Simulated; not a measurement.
# The self-interstitial O_i (8-fold void) in SiO2 (P3_221) at charge 0, part 2 of 2

How does the lattice of SiO2 (P3_221) respond to O_i (8-fold void) at charge 0, and which states lie at the filling edge? The model is a cell of 72 host atoms with 1 O put in.

Plane-wave PAW DFT, PBEsol; relaxation and single points of a defect supercell.

So far. Step 2 (Relaxation, PBEsol): Among the atoms that came to bonding distance: Si1–O73 1.66 Å (from 2.79); O4–O73 1.45 Å (from 2.28).

## 3. Single point

Level of this step: plane-wave PAW DFT, PBEsol; single point of a neutral defect supercell on the structure relaxed with PBEsol; PAW set soft_1.

Defect states can disperse in a cell of this size, so the energy is taken again at a 2×2×2 shifted mesh, on the relaxed structure. This run also reports how far each state near the gap is spread.

The sampling is now a 2×2×2 shifted mesh.

q0.point/input.yaml reads:

```yaml
crystal:
  checkpoint: "../q0.relax_smeared.run"
  host: checkpoint
basis:
  ecutwfc: 420
  xc_grid: 2
hamiltonian:
  xc: pbesol
  pseudopotentials: { kind: paw, paw: { folder: soft_1 }, xc_functional: pbe }
kpoints:
  mp_grid: { grid: [2, 2, 2], shift: [0.5, 0.5, 0.5] }
scf:
  occupations: { method: fermi_dirac, width: 0.01 }
  max_iter: 80
output:
  forces: true
  eigenvalues: true
  charged_corrections:
    epsilon: [2.49, 2.49, 2.52]
    static_epsilon: [4.63, 4.63, 4.85]
    defect_position: [1.0, 0.173757, 0.416667]
  eigenstates: { localisation: true }
  populations: true
  band_densities: [{ bands: [v1, v1] }, { bands: [c1, c1] }]
  write_density: true
  write_potential: true
  volumetric_format: npy
checkpoint:
  read: "../q0.relax_smeared.run"
  write: "../q0.point.run"
  compress: false
  write_wavefunctions: false
  write_every: 100000
```

Started as:

```sh
> dft run input.yaml --threads 4 --pin off --max-ram 7536MiB --backend cpu --events-out ev --progress --plain --runs-dir out
```

Numbers of over 12 decimals in the logs are rounded to 6 here.

Output:

```text
[...]
crystal.checkpoint: the structure is that of <dir>, a `relax` run, at its step 21: its result, under pbesol at a charge of 0 e; 73 atoms read, 0 with a starting moment; crystal.structure_sha256 for this input is
[...]
Crystal: 73 atoms, lattice volume = 923.038 Å³
Basis set: ecut = 420 eV, 18049 PW (Γ), exchange–correlation on 144×144×150 points (8 copies of the dense FFT grid, shifted against one another)
Bands: 268, of which v1, the nominal top of the filled ones, is band 195 counted from 1 (194 counted from 0)
Symmetry: 1 space group operations
[...]
k-points: 4 of 8 (time reversal used)
[...]
SCF iter   4: F=-42475.134614 eV  HF=-42475.134614 eV  |F-HF|=1.86e-8  |Δ(HF+E_count)|=   9.82e-8  Δρ=3.14e-6  dr2=8.72e-8  ethr=2.56e-11  ⟨swp⟩=13.0  Hψ=8865  notcnv=0
SCF 1 converged in 4 iterations: F = -42475.134614 eV  dr2 = 8.72e-8
[...]
SCF converged after 4 iterations
Free energy (F): -42475.134614 eV
[...]
Internal energy: -42475.134614 eV  (E = F + TS)
E sigma→0 (E₀):  -42475.134614 eV
Fermi energy:    5.684787 eV
[...]
--- Forces (eV/Å), atoms counted from 1 ---
  atom   1  Si     0.00175029     0.01627962     0.02064588
  atom   2  Si    -0.00302690    -0.00367029    -0.00018093
  [... 1 atom left out ...]
  atom   4  O      0.00214281    -0.00165172     0.00281282
  [... 2 atoms left out ...]
  atom   7  O     -0.00485121     0.00228051     0.00479788
  [... 3 atoms left out ...]
  atom  11  Si    -0.00264465    -0.00697832    -0.00373442
  [... 3 atoms left out ...]
  atom  15  O      0.00407425    -0.00089972    -0.00564161
  [... 23 atoms left out ...]
  atom  39  Si    -0.00018673     0.00203548     0.00087429
  [... 3 atoms left out ...]
  atom  43  O     -0.00132189    -0.00006367     0.00337629
  [... 1 atom left out ...]
  atom  45  O     -0.00157697    -0.00629368     0.00377361
  [... 7 atoms left out ...]
  atom  53  O     -0.00068635    -0.00018847    -0.00060226
  [... 5 atoms left out ...]
  atom  59  O      0.00071402    -0.00051930    -0.00002986
  [... 13 atoms left out ...]
  atom  73  O     -0.00892759     0.00006191    -0.00975102
  max |Σ_I F_I| component: 2.03e-4 eV/Å
--- Band table (eV) ---
[...]
[... further k-points left out ...]
--- Löwdin populations: 73 sites ---
  site symbol       q [e]
     0     Si      2.3036
     1     Si      2.2931
  [... 1 atom left out ...]
     3      O      6.3649
  [... 2 atoms left out ...]
     6      O      6.7371
  [... 3 atoms left out ...]
    10     Si      2.2947
  [... 3 atoms left out ...]
    14      O      6.7406
  [... 23 atoms left out ...]
    38     Si      2.3055
  [... 3 atoms left out ...]
    42      O      6.7356
  [... 1 atom left out ...]
    44      O      6.7320
  [... 7 atoms left out ...]
    52      O      6.7378
  [... 5 atoms left out ...]
    58      O      6.7392
  [... 13 atoms left out ...]
    72      O      6.3888
  spilling = 0.013713 (of n_electrons = 390.000000)
--- Band densities, each state counted as filled ---
  window                                       electrons  max residual (eV)  cut levels
  bands: [v1, v1]                               2.000000             1.2e-9           0
  bands: [c1, c1]                               2.000000             1.5e-4           0
```

Wall time 77 s (4 threads of Arm Neoverse V2, shared host); peak memory 4.3 GiB; 5 min of CPU time.

Reading the cycles: dr2 is the Hartree energy of the density residual (eV), the measure of convergence; HF is the Harris–Foulkes estimate of the energy, which meets the free energy F at convergence.

Under PBEsol at a 2×2×2 shifted mesh the largest force component on this structure is 0.02 eV/Å.

From eigenstates.tsv, first k-point; energies on the run's zero. The participation number counts the atoms that a state is spread over, of 73; bands count from 0.

| spin | band | energy (eV) | occupation | participation | largest share on | share |
| --- | --- | --- | --- | --- | --- | --- |
| both | 189 | 2.228 | 2.00 | 29.7 | O53 | 0.08 |
| both | 190 | 2.242 | 2.00 | 30.8 | O24 | 0.07 |
| both | 191 | 2.270 | 2.00 | 36.1 | O61 | 0.06 |
| both | 192 | 2.309 | 2.00 | 24.8 | O41 | 0.10 |
| both | 193 | 2.683 | 2.00 | 4.0 | O4 | 0.35 |
| both | 194 | 3.246 | 2.00 | 3.1 | O4 | 0.42 |
| both | 195 | 8.119 | 0.00 | 3.3 | O4 | 0.40 |
| both | 196 | 8.898 | 0.00 | 68.8 | O44 | 0.02 |
| both | 197 | 9.562 | 0.00 | 65.8 | O14 | 0.02 |
| both | 198 | 9.601 | 0.00 | 66.0 | O33 | 0.02 |
| both | 199 | 9.767 | 0.00 | 68.7 | O43 | 0.02 |

Under PBEsol at the first k-point of a 2×2×2 shifted mesh, the highest filled state is spread over 3 of 73 atoms, and the lowest empty one, 4.87 eV above it, is spread over 3 of 73 atoms.

Valence electrons by atom (Löwdin), nearest atoms first, with the excess over far atoms of the same element, which can also hold differences between inequivalent host sites (the log counts sites from 0):

| atom | distance from the centre (Å) | electrons | excess |
| --- | --- | --- | --- |
| O73 | 1.54 | 6.389 | -0.352 |
| O53 | 2.27 | 6.738 | -0.003 |
| O7 | 2.27 | 6.737 | -0.004 |
| O59 | 2.32 | 6.739 | -0.001 |
| O15 | 2.38 | 6.741 | 0.000 |
| Si11 | 2.48 | 2.295 | -0.002 |
| Si39 | 2.58 | 2.306 | 0.008 |
| O4 | 2.63 | 6.365 | -0.376 |

Smooth density of the highest filled band in the ac plane at fractional y = 0.174, through the centre, with atoms of Si and O within 0.45 Å of it.

Ten steps, logarithmic in the rise over the least value, from '0' (0.00 × 1e-2 Å⁻³) to '9' (9.14 × 1e-2 Å⁻³), each cell a mean:
```
0122210000000000000000000000
0000022000000000000000000000
0000023421000000000000000000
0000003431000000000000000000
0000001210000000000000000000
0000000000000000000000000000
0000000000000000000000000000
0000000000000000000000000000
0002200000000000010000000000
0001100000000000231000000000
0000000000000000010000000000
0000000000000000000000000000
0000000000000000000000100011
2100001100000000001113201233
5200023100000000001156403566
6200023200000000000045315788
4332000000000000000011025898
5653000000000000000000014564
6641000000000000000000001214
4334420000000000000000000113
1379741000000000000000000012
0179720000000000000000000000
1379842000000000000000000000
1246542000000000000000000000
```
Columns run along a (9.9 Å), rows up along c (10.9 Å). Atoms in or near the plane, at fractional coordinates: Si at (0.98, 0.16), O at (0.12, 0.10), O at (0.21, 0.39), O at (0.13, 0.61), O at (0.21, 0.89), O at (0.63, 0.10), O at (0.71, 0.38), O at (0.62, 0.60), O at (0.71, 0.90).

Smooth density of the lowest empty band in the ac plane at fractional y = 0.174, through the centre, with atoms of Si and O within 0.45 Å of it.

Ten steps, logarithmic in the rise over the least value, from '0' (0.00 Å⁻³) to '9' (0.18 Å⁻³), each cell a mean:
```
0001100000000000000000000000
0000000000000000000000000000
0000000000000000000000000000
0000000000000000000000000000
0000000000000000000000000000
0000000000000000000000000000
0000000000000000000000000000
0000000000000000000000000000
0000000000000000000000000000
0001000000000000000000000000
0000000000000000000000000000
0000000000000000000000000000
0000000000000000000000000000
2110010110000000000000000011
4431033100000000000000000134
7653012000000000000000001357
9864200000000000000000001479
9874210000000000000000000379
9864200000000000000000000158
6641000000000000000000000025
1135410000000000000000000012
0145300000000000000000000000
0001110000000000000000000000
0001210000000000000000000000
```
Columns run along a (9.9 Å), rows up along c (10.9 Å). Atoms in or near the plane, at fractional coordinates: Si at (0.98, 0.16), O at (0.12, 0.10), O at (0.21, 0.39), O at (0.13, 0.61), O at (0.21, 0.89), O at (0.63, 0.10), O at (0.71, 0.38), O at (0.62, 0.60), O at (0.71, 0.90).

Electrostatic potential energy in the ac plane at fractional y = 0.174, through the centre, with atoms of Si and O within 0.45 Å of it. With pseudopotentials it is smooth inside the atoms' cores, unlike the true potential.

Values in eV, 13 rows by 16 columns, each cell a mean:
```
  9   8   1 -17  -7   6   9  10  10   8   2 -16  -9   6   9   9
  9   9   4 -23 -15   7   8   9  10  10   6 -18 -14   7   8   9
  8   9  10   7   7   8   7   7   8   9  10   9   8   8   7   7
 -7   6   9  10   9   7  -1 -14  -7   6   9  10   9   7  -3 -16
-17 -15 -12   7   9   7  -7 -28 -18 -14  -9   8   9   6  -9 -28
  3 -13 -15   0   3   7   5   1   2 -20 -21  -3   2   6   5   1
  9   8   2  -8  -2   7   9   9   9   7  -3 -20 -10   5   9  10
 10   9   1 -26 -16   7   8   9  10   9   3 -20 -12   7   9  10
  8  10   7 -10  -4   6   8   9   9  10   8  -6  -2   8   9   8
  0   7  10  10   9   7   4   0   3   8  10  10   9   7   4  -3
-23  -2   4   9   9   6  -9 -28 -16   0   4   9   9   5 -16 -23
-16 -28 -26   2   7   7  -1 -13  -6 -26 -23   3   6   5  -8 -21
  6  -3  -9 -13  -5   6   8   7   8   2  -4 -12  -6   5   7   6
```
Columns run along a (9.9 Å; values clipped at the 3rd and 97th percentile), rows up along c (10.9 Å). Atoms in or near the plane, at fractional coordinates: Si at (0.98, 0.16), O at (0.12, 0.10), O at (0.21, 0.39), O at (0.13, 0.61), O at (0.21, 0.89), O at (0.63, 0.10), O at (0.71, 0.38), O at (0.62, 0.60), O at (0.71, 0.90).

## 4. Outcome

| Property | Result |
| --- | --- |
| charge | 0 |
| total moment | none, the run has no spin polarisation |
| energy gained in the first finished relaxation of this state as set up | 5.60 eV, from the start as set up |
| largest displacement from the places given at the start | 1.53 Å |
| neighbours of O73 | O 1.45, Si 1.66, Si 2.41, O 2.44, O 2.67, O 2.75, O 2.80 Å |
| highest filled state at the first k-point | spread over 3 of 73 atoms |
| lowest empty state at the first k-point | 4.87 eV above it, spread over 3 of 73 atoms |

**Reading.** At charge 0 the cell relaxes by 5.60 eV from its start (a figure that depends in part on that start) in its first finished relaxation; after the last one (PBEsol) atoms stand up to 1.53 Å from the places given at the start; at the first k-point the highest filled state is spread over 3 of 73 atoms and the lowest empty one lies 4.87 eV above it. The energy fell by 5.597 eV from the randomly displaced start; against the sites as typed, O73 ends farthest off, by 1.53 Å, once the mean shift is taken out. O73 ends 1.54 Å from where it was put, so the defect's name tells the start alone. Fixed occupations did not converge here, and a width of 0.01 eV did. What this leaves open: PBEsol makes the gap too small and tends to spread out bound carriers.

[Logs are printed without paths, hosts, clocks, repeated set-up lines and the standing remarks that a program may print on its own settings, such as how far it seeks lower states.]

[Hosts, paths, dates, database ids (printed as entryN), source tags and the programs' standing remarks are cut or masked in the printed files.]

[A defect's name tells the site on which it was built; relaxed atoms can leave that site.]

[For some hosts the program warned that the k-mesh of the response run may be too coarse for force constants and the static dielectric constant; such warnings are not shown here.]
